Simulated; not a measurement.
## Where V_Li puts its levels in the gap of LiF (Fm-3m)

Aim: at which Fermi levels does V_Li in LiF (Fm-3m) change its charge? The model is a cell of 54 host atoms with 1 Li taken out.

Calculated with an electronic-structure code; place-levels on HSE06 runs: charge-transition levels and formation energies with image-charge correction and potential alignment at the atomic sites; PAW set soft_1.

In doubt: the hybrid run may have settled on a false gap or state (in some of the runs), so the values of those runs are not to be relied on.

## (1) Starting point

The cell holds 53 atoms: 26 Li and 27 F. Cell: a = 8.499 Å, b = 8.499 Å, c = 8.499 Å, α = 60.0°, β = 60.0°, γ = 60.0°. It derives from LiF (space group Fm-3m). Nearest the centre at fractional (0.667, 0.667, 0.333): F28 at 2.00 Å, F32 at 2.00 Å, F44 at 2.00 Å, F34 at 2.00 Å, F46 at 2.00 Å, F50 at 2.00 Å, Li13 at 2.83 Å, Li9 at 2.83 Å.

As a file:

```xyz
53
Lattice="0.0000 6.0099 6.0099 6.0099 0.0000 6.0099 6.0099 6.0099 0.0000" Properties=species:S:1:pos:R:3 pbc="T T T"
Li    0.0000    0.0000    0.0000
F     2.0033    2.0033    2.0033
Li    2.0033    2.0033    0.0000
F     4.0066    4.0066    2.0033
Li    4.0066    4.0066    0.0000
F     6.0099    6.0099    2.0033
Li    2.0033    0.0000    2.0033
F     4.0066    2.0033    4.0066
Li    4.0066    2.0033    2.0033
F     6.0099    4.0066    4.0066
Li    6.0099    4.0066    2.0033
F     8.0132    6.0099    4.0066
Li    4.0066    0.0000    4.0066
F     6.0099    2.0033    6.0099
Li    6.0099    2.0033    4.0066
F     8.0132    4.0066    6.0099
Li    8.0132    4.0066    4.0066
F    10.0165    6.0099    6.0099
Li    0.0000    2.0033    2.0033
F     2.0033    4.0066    4.0066
Li    2.0033    4.0066    2.0033
F     4.0066    6.0099    4.0066
Li    4.0066    6.0099    2.0033
F     6.0099    8.0132    4.0066
Li    2.0033    2.0033    4.0066
F     4.0066    4.0066    6.0099
Li    4.0066    4.0066    4.0066
F     6.0099    6.0099    6.0099
Li    6.0099    6.0099    4.0066
F     8.0132    8.0132    6.0099
Li    4.0066    2.0033    6.0099
F     6.0099    4.0066    8.0132
Li    6.0099    4.0066    6.0099
F     8.0132    6.0099    8.0132
Li    8.0132    6.0099    6.0099
F    10.0165    8.0132    8.0132
Li    0.0000    4.0066    4.0066
F     2.0033    6.0099    6.0099
Li    2.0033    6.0099    4.0066
F     4.0066    8.0132    6.0099
Li    4.0066    8.0132    4.0066
F     6.0099   10.0165    6.0099
Li    2.0033    4.0066    6.0099
F     4.0066    6.0099    8.0132
Li    4.0066    6.0099    6.0099
F     6.0099    8.0132    8.0132
Li    6.0099    8.0132    6.0099
F     8.0132   10.0165    8.0132
Li    4.0066    4.0066    8.0132
F     6.0099    6.0099   10.0165
F     8.0132    8.0132   10.0165
Li    8.0132    8.0132    8.0132
F    10.0165   10.0165   10.0165
```

The host's dielectric constants go in as inputs: 2.09 for the electrons alone, 9.46 with the ions, from a response run on this crystal (DFPT, PBEsol) at that run's own cell.

The cell's shortest repeat is 8.5 Å.

## (2) The runs of each charge state

A transition level is the Fermi level at which two charge states cost the same, so each charge needs its own total energy, at its own relaxed structure.

Random displacements of about 0.05 Å break the site symmetry at the start, so that the relaxation can reach a distorted minimum if there is one. Forces are taken at one point at (¼, ¼, ¼). The cell holds 1 electron more than the neutral one, with a uniform background that keeps it neutral on the whole.

One of the inputs; charge, spin and start change from state to state.

qm1.relax/input.yaml reads:

```yaml
crystal:
  lattice:
    - [0.0, 2.00329385, 2.00329385]
    - [2.00329385, 0.0, 2.00329385]
    - [2.00329385, 2.00329385, 0.0]
  atoms:
    - { symbol: Li, position: [0.0, 0.0, 0.0] }
    - { symbol: F, position: [0.5, 0.5, 0.5] }
  supercell: [3, 3, 3]
  defects: [{ vacancy: 50 }]
total_charge: -1
basis:
  ecutwfc: 420
  xc_grid: 2
hamiltonian:
  xc: pbesol
  pseudopotentials: { kind: paw, paw: { folder: soft_1 }, xc_functional: pbe }
kpoints:
  mp_grid: { grid: [1, 1, 1], shift: [0.25, 0.25, 0.25] }
scf:
  occupations: { method: fixed }
  max_iter: 60
output:
  forces: true
  charged_corrections:
    epsilon: 2.09
    static_epsilon: 9.46
    defect_position: [0.666667, 0.666667, 0.333333]
relax:
  f_tol: 0.02
  max_steps: 60
  random_displacement: { amplitude: 0.05, seed: 2249 }
checkpoint:
  write: "../qm1.relax.run"
  compress: false
  write_wavefunctions: true
  write_every: 100000
```

Run with:

```console
$ dft run input.yaml --threads 8 --pin off --max-ram 18841MiB --backend cpu --events-out ev --progress --plain --runs-dir out
```

Exact exchange opens the gap and lessens the self-interaction that spreads bound carriers; this run is a single point that starts from the saved hybrid relaxation.

The run of this state that the levels use, under HSE06:

qm1.hybq/input.yaml reads:

```yaml
crystal:
  checkpoint: "../qm1.hrelax.run"
  host: checkpoint
total_charge: -1
basis:
  ecutwfc: 420
  xc_grid: 2
hamiltonian:
  xc: hse06
  pseudopotentials: { kind: paw, paw: { folder: soft_1 } }
kpoints:
  mp_grid: { grid: [1, 1, 1], shift: [0.25, 0.25, 0.25] }
scf:
  occupations: { method: fermi_dirac, width: 0.01 }
  max_iter: 60
output:
  forces: true
  charged_corrections:
    epsilon: 2.09
    static_epsilon: 9.46
    defect_position: [0.666667, 0.666667, 0.333333]
  eigenvalues: true
checkpoint:
  read: "../qm1.hrelax.run"
  write: "../qm1.hybq.run"
  compress: false
  write_wavefunctions: false
  write_every: 100000
```

Relaxations under PBEsol at one point at (¼, ¼, ¼); times on 8 threads of Arm Neoverse V1, shared host:

| charge | moment (μB) | occupations | outcome | steps | largest displacement against the far atoms (Å) | time |
| --- | --- | --- | --- | --- | --- | --- |
| −1 | 0 | fixed | converged | 4 | 0.11 | 8.3 s |
| 0 | 1 | fixed | not converged | - | - | 16 s |
| 0 | 1 | fermi-dirac | converged | 6 | 0.10 | 44 s |
| +1 | 0 | fixed | not converged | - | - | 7.5 s |
| +1 | 0 | fermi-dirac | converged | 5 | 0.11 | 15 s |
| +1 | 2 | fixed | converged | 5 | 0.11 | 39 s |

Relaxations under HSE06 at the zone centre alone; times on 8 threads of Arm Neoverse V1, shared host:

| charge | moment (μB) | occupations | outcome | steps | largest displacement against the far atoms (Å) | time |
| --- | --- | --- | --- | --- | --- | --- |
| −1 | 0 | fixed | converged | 2 | 0.11 | 23 s |
| 0 | 1 | fermi-dirac | converged | 4 | 0.10 | 6.8 min |
| +1 | 0 | fermi-dirac | converged | 3 | 0.13 | 1.9 min |
| +1 | 2 | fixed | converged | 15 | 0.51 | 18 min |

Single points under HSE06 at one point at (¼, ¼, ¼); times on 8 threads of Arm Neoverse V1, shared host:

| charge | moment (μB) | occupations | outcome | time |
| --- | --- | --- | --- | --- |
| −1 | 0 | fermi-dirac | converged | 32 s |
| 0 | 1 | fermi-dirac | converged | 14 min |
| +1 | 0 | fermi-dirac | converged | 5.9 min |
| +1 | 2 | fermi-dirac | converged | 95 s |

Distances (Å) from the ideal centre to the nearest atoms after relaxation with HSE06:

| charge | moment (μB) | 1. | 2. | 3. | 4. | 5. | 6. |
| --- | --- | --- | --- | --- | --- | --- | --- |
| −1 | 0 | F 2.11 | F 2.11 | F 2.11 | F 2.12 | F 2.12 | F 2.12 |
| 0 | 1 | F 2.09 | F 2.10 | F 2.10 | F 2.10 | F 2.11 | F 2.11 |
| +1 | 0 | F 2.09 | F 2.10 | F 2.10 | F 2.11 | F 2.12 | F 2.14 |
| +1 | 2 | F 1.67 | F 1.67 | F 1.85 | F 1.85 | F 2.19 | F 2.19 |

## (3) place-levels, HSE06, the zone centre alone

Exact exchange opens the gap and lessens the self-interaction that spreads bound carriers; this run is a single point that starts from the saved hybrid relaxation.

qm1.hyb/input.yaml, as its differences from qm1.hybq/input.yaml of step 2:

```diff
@@ -11,3 +11,3 @@
 kpoints:
-  mp_grid: { grid: [1, 1, 1], shift: [0.25, 0.25, 0.25] }
+  mp_grid: { grid: [1, 1, 1] }
 scf:
@@ -22,5 +22,7 @@
   eigenvalues: true
+  eigenstates: { localisation: true }
+  populations: true
 checkpoint:
   read: "../qm1.hrelax.run"
-  write: "../qm1.hybq.run"
+  write: "../qm1.hyb.run"
   compress: false
```

Elapsed: 13 s, on 8 threads of Arm Neoverse V1, shared host; peak memory 0.98 GiB; 87 s of CPU time.

levels.hyb.yaml reads:

```yaml
host:
  run: host.hyb.run
states: [qm1.hyb.run, q0_M1.hyb.run, qp1.hyb.run, qp1_M2.hyb.run]
geometry_from:
  qm1.hyb.run: qm1.hrelax.run
  q0_M1.hyb.run: q0_M1.hrelax.run
  qp1.hyb.run: qp1.hrelax.run
  qp1_M2.hyb.run: qp1_M2.hrelax.run
chemical_potentials:
  Li:
    energy: -204.741203
    dataset: <sha256 of the dataset>
```

Run with:

```console
$ dft place-levels levels.hyb.yaml -- --threads 8 --pin off --max-ram 18841MiB
```

Numbers of over 12 decimals in the logs are rounded to 6 here.

Output:

```text
(+1/0) 0.932 eV above the valence edge, 10.626 eV under the conduction edge; not on the lower envelope
(0/-1) 0.648 eV above the valence edge, 10.911 eV under the conduction edge; not on the lower envelope
(+1/-1) 0.790 eV above the valence edge, 10.769 eV under the conduction edge: charges between them are lowest nowhere
formation energy of charge +1: +7.089 eV with the Fermi level at the valence edge
formation energy of charge 0: +8.022 eV with the Fermi level at the valence edge
formation energy of charge -1: +8.670 eV with the Fermi level at the valence edge
  edges by hse06, gap 11.559 eV; the host is sampled to repeats of 8.50 Å
[... the lines on each state left out ...]
```

The job ended after 0.24 s (8 threads).

Under HSE06 the gap is 11.56 eV, (+1/0) 0.93, (0/−1) 0.65 eV; the steps are inverted, so the lowest state changes at (+1/−1) 0.79 eV.

## (4) A changed set-up

In this try the input is made faulty on purpose, to show what that does.

A choice is tested by changing it alone.

levels.hyb.try.yaml is levels.hyb.yaml with these lines changed:

```diff
+epsilon: 2.09
+static_epsilon: 2.09
```

Run with:

```console
$ dft place-levels levels.hyb.try.yaml -- --threads 8 --pin off --max-ram 18841MiB
```

Output:

```text
(+1/0) 0.245 eV above the valence edge, 11.313 eV under the conduction edge
(0/-1) 1.335 eV above the valence edge, 10.223 eV under the conduction edge
formation energy of charge +1: +7.777 eV with the Fermi level at the valence edge
formation energy of charge 0: +8.022 eV with the Fermi level at the valence edge
formation energy of charge -1: +9.357 eV with the Fermi level at the valence edge
  edges by hse06, gap 11.559 eV; the host is sampled to repeats of 8.50 Å
[... the lines on each state left out ...]
```

The job ended after 0.23 s (8 threads of Arm Neoverse V1, shared host).

The change: the electronic dielectric constant for relaxed ions.

Levels in eV above the valence top; the changed ones are not the defect's:

|  | gap (eV) | (+1/0) | (0/−1) |
| --- | --- | --- | --- |
| changed | 11.56 | 0.25 | 1.34 |
| as set up | 11.56 | 0.93 | 0.65 |

The largest shift is 0.69 eV.

## (5) Levels against the band edges, HSE06, one point at (¼, ¼, ¼)

A charged cell interacts with its images and the background, and its potential has another zero than the host's. place-levels removes the first by a point-charge model, screened by the static dielectric constant since the ions have relaxed around the charge, and the second by comparing potentials at atoms far from the defect.

The host is a run of the defect-free crystal in the same cutoffs, grids and k-points, so that basis and sampling errors cancel in part in the differences. The host is run in a cell of 2 atoms on a matching mesh. Its band edges are searched through the zone by a band path, so the gap is smaller than, or equal to, that on the mesh. Chemical potentials are energies per atom of Li (bcc), run with the same functional and cutoff.

levels.hybq.yaml reads:

```yaml
host:
  run: host.hybq.run
states: [qm1.hybq.run, q0_M1.hybq.run, qp1.hybq.run, qp1_M2.hybq.run]
geometry_from:
  qm1.hybq.run: qm1.hrelax.run
  q0_M1.hybq.run: q0_M1.hrelax.run
  qp1.hybq.run: qp1.hrelax.run
  qp1_M2.hybq.run: qp1_M2.hrelax.run
chemical_potentials:
  Li:
    energy: -204.741203
    dataset: <sha256 of the dataset>
```

Run with:

```console
$ dft place-levels levels.hybq.yaml -- --threads 8 --pin off --max-ram 18841MiB
```

Output:

```text
[... repeated set-up lines and file paths are left out, and long positions are rounded to six places ...]
[...]
formation energy of charge +1: +7.126 eV with the Fermi level at the valence edge
formation energy of charge 0: +8.051 eV with the Fermi level at the valence edge
formation energy of charge -1: +8.679 eV with the Fermi level at the valence edge
  edges by hse06, gap 11.551 eV; the host is sampled to repeats of 8.50 Å
  the defect's cells are sampled to repeats of 8.50 Å, like sampling
  charge +1: -27222.5264 eV with its correction of +0.077 eV, at epsilon 9.46, aligned at sites: -0.2129 eV, mean over 21 atomic sites at or beyond 4.25 Å from the defect at [0.6667, 0.6667, 0.3333], with -0.000000 for the charge's moments and without [...]
  charge 0: +0.000 eV for its dipole among its images, +0.000 omitted
  charge -1: -27222.2117 eV with its correction of +0.438 eV, at epsilon 9.46, aligned at sites: -0.1481 eV, mean over 21 atomic sites at or beyond 4.25 Å from the defect at [0.6667, 0.6667, 0.3333], with +0.000000 for the charge's moments and without [...]
  charge +1: states[2] (qp1.hybq.run) stands 0.941 eV higher, with a moment of 0.00 μB against 2.00
  of the host: (host) hybrid's levels can ripple along a path where its exchange mesh is coarse, and an extremum then takes the crest, of which none of its warnings tells: converge the edges in the exchange mesh (kpoints.mp_grid)
  of states[3] (qp1_M2.hybq.run): how wide its charge is, is not read beside other atoms or cores, and a band state would take no correction. [...]
  of states[1] (q0_M1.hybq.run): its alignment with the host at atomic sites is doubtful: the cell is too small to show whether the defect's potential has decayed: take a larger one; frontier_gap_under_zero_transfer_term_shift; gap_may_close_across_zone; [...]
  of states[0] (qm1.hybq.run): how wide its charge is, is not read beside other atoms or cores, and a band state would take no correction. [...]
  of states[2] (qp1.hybq.run): how wide its charge is, is not read beside other atoms or cores, and a band state would take no correction. [...]
```

Elapsed: 0.22 s, on 8 threads.

Under HSE06 the gap is 11.55 eV, (+1/0) 0.92, (0/−1) 0.63 eV; the steps are inverted, so the lowest state changes at (+1/−1) 0.78 eV.

Levels between the charges placed, in eV above the valence top:

|  | gap (eV) | (+1/0) | (0/−1) |
| --- | --- | --- | --- |
| HSE06 | 11.55 | 0.92 | 0.63 |

Corrections by state:

| charge | moment (μB) | image terms and alignment (eV) | band filling (eV) | ε used | over the lowest of its charge, as the program ranks them, band filling apart (eV) |
| --- | --- | --- | --- | --- | --- |
| +1 | 2.0 | 0.077 | - | 9.46 | 0.000 |
| 0 | 1.0 | 0.000 | - | - | 0.000 |
| −1 | 0.0 | 0.438 | - | 9.46 | 0.000 |
| +1 | 0.0 | -0.134 | - | 9.46 | 0.941 |

From the program's caveats on the states, each cut to its opening words:

- charge +1 (2 μB), −1, +1: how wide its charge is, is not read beside other atoms or cores, and a band state would take no correction
- charge +1 (2 μB), 0 (1 μB), −1, +1: its alignment with the host at atomic sites is doubtful: the cell is too small to show whether the defect's potential has decayed: take a larger one
- charge +1 (2 μB), 0 (1 μB), +1: flagged: stability check not made
- charge 0 (1 μB), +1: flagged: frontier gap under zero transfer term shift
- charge 0 (1 μB), +1: flagged: gap may close across zone

Chemical potentials of the elements' reference phases, run alike. Formation energies (elemental references), with the Fermi level at the valence top and at the conduction bottom (gap 11.55 eV):

| charge | at valence top (eV) | at conduction bottom (eV) | correction included (eV) |
| --- | --- | --- | --- |
| +1 | 7.13 | 18.68 | 0.08 |
| 0 | 8.05 | 8.05 | 0.00 |
| −1 | 8.68 | -2.87 | 0.44 |

Fermi level (eV), lowest formation energy (eV) and a bar from the least value:
```
     0.00       7.13 #############################
     1.05       7.63 ##############################
     2.10       6.58 ###########################
     3.15       5.53 ########################
     4.20       4.48 #####################
     5.25       3.43 ##################
     6.30       2.37 ###############
     7.35       1.32 ############
     8.40       0.28 #########
     9.45      -0.77 ######
    10.50      -1.82 ###
    11.55      -2.87
```

## (6) A changed set-up

In this try the input is made faulty on purpose, to show what that does.

Another version of the file is tried.

levels.hybq.try.yaml is levels.hybq.yaml with these lines changed:

```diff
+defect_position:
+  qm1.hybq.run: [0.9667, 0.9667, 0.6333]
+  qp1.hybq.run: [0.9667, 0.9667, 0.6333]
+  qp1_M2.hybq.run: [0.9667, 0.9667, 0.6333]
```

Run with:

```console
$ dft place-levels levels.hybq.try.yaml -- --threads 8 --pin off --max-ram 18841MiB
```

Output:

```text
Error: states: the alignment at the far atoms does not stand for every charged run (states[0] (qm1.hybq.run): no potential alignment: what the cell's atoms and the host's sites leave over but for strayed atoms and the sites that these left (strays included: [...]
```

Elapsed: 0.2 s, on 8 threads of Arm Neoverse V1, shared host.

The change: the charge placed away from the defect.

The command refused this file.

## (7) Cost and result

Levels between neighbouring charges, in eV above each run's own valence top:

|  | gap (eV) | (+1/0) | (0/−1) | CPU time a state at this stage (restarts are quicker than cold starts) |
| --- | --- | --- | --- | --- |
| HSE06, zone centre alone | 11.56 | 0.93 | 0.65 | 13 min |
| HSE06, (¼, ¼, ¼) | 11.55 | 0.92 | 0.63 | 41 min |

## (8) Results

| Property | Result |
| --- | --- |
| gap of the host | 11.55 eV (HSE06) |
| level (plus 1/0) | 0.92 eV above the valence top, not a change between lowest states |
| level (0/minus 1) | 0.63 eV above the valence top, not a change between lowest states |
| level (plus 1/minus 1) | 0.78 eV above the valence top |
| lowest of the charges placed, just above the valence top (0.02 eV) | +1 |
| lowest of the charges placed, just below the conduction bottom (0.02 eV) | −1 |
| lowest formation energy at mid-gap of the charges run, elemental references | 2.90 eV |

In words: Of the charges placed (−1, 0 and +1), the lowest changes at 0.78 eV (+1/−1) above the valence top, in a gap of 11.55 eV. (+1/−1) passes over charge 0, which lies 0.15 eV above the two there; a lower structure or spin state of it, if missed, would change that. Charges above +1 and below −1 were not placed, so these runs say nothing of levels that involve them. States placed: +1 at 2 μB and 0 μB; 0 at 1 μB; −1 at 0 μB. Other spin states or structures, where not listed, weren't placed. The program doubts the alignment of potentials for at least one state, a sign that the cell is small. Limits: one k-point off the zone centre stands for the whole zone; the images are only 8.5 Å apart; where a gas molecule sets a chemical potential or the host's formation energy, its binding is uncorrected.

[Logs are printed without paths, hosts, clocks, repeated set-up lines and the standing remarks that a program may print on its own settings, such as how far it seeks lower states.]

[Hosts, paths, dates, database ids (printed as entryN), source tags and the programs' standing remarks are cut or masked in the printed files.]

[Where a table of states has a column of steps, it counts the stored structures, which are thinned; the runs took as many ionic steps or more.]

[A defect's name tells the site on which it was built; relaxed atoms can leave that site.]

[For some hosts the program warned that the k-mesh of the response run may be too coarse for force constants and the static dielectric constant; such warnings are not shown here.]
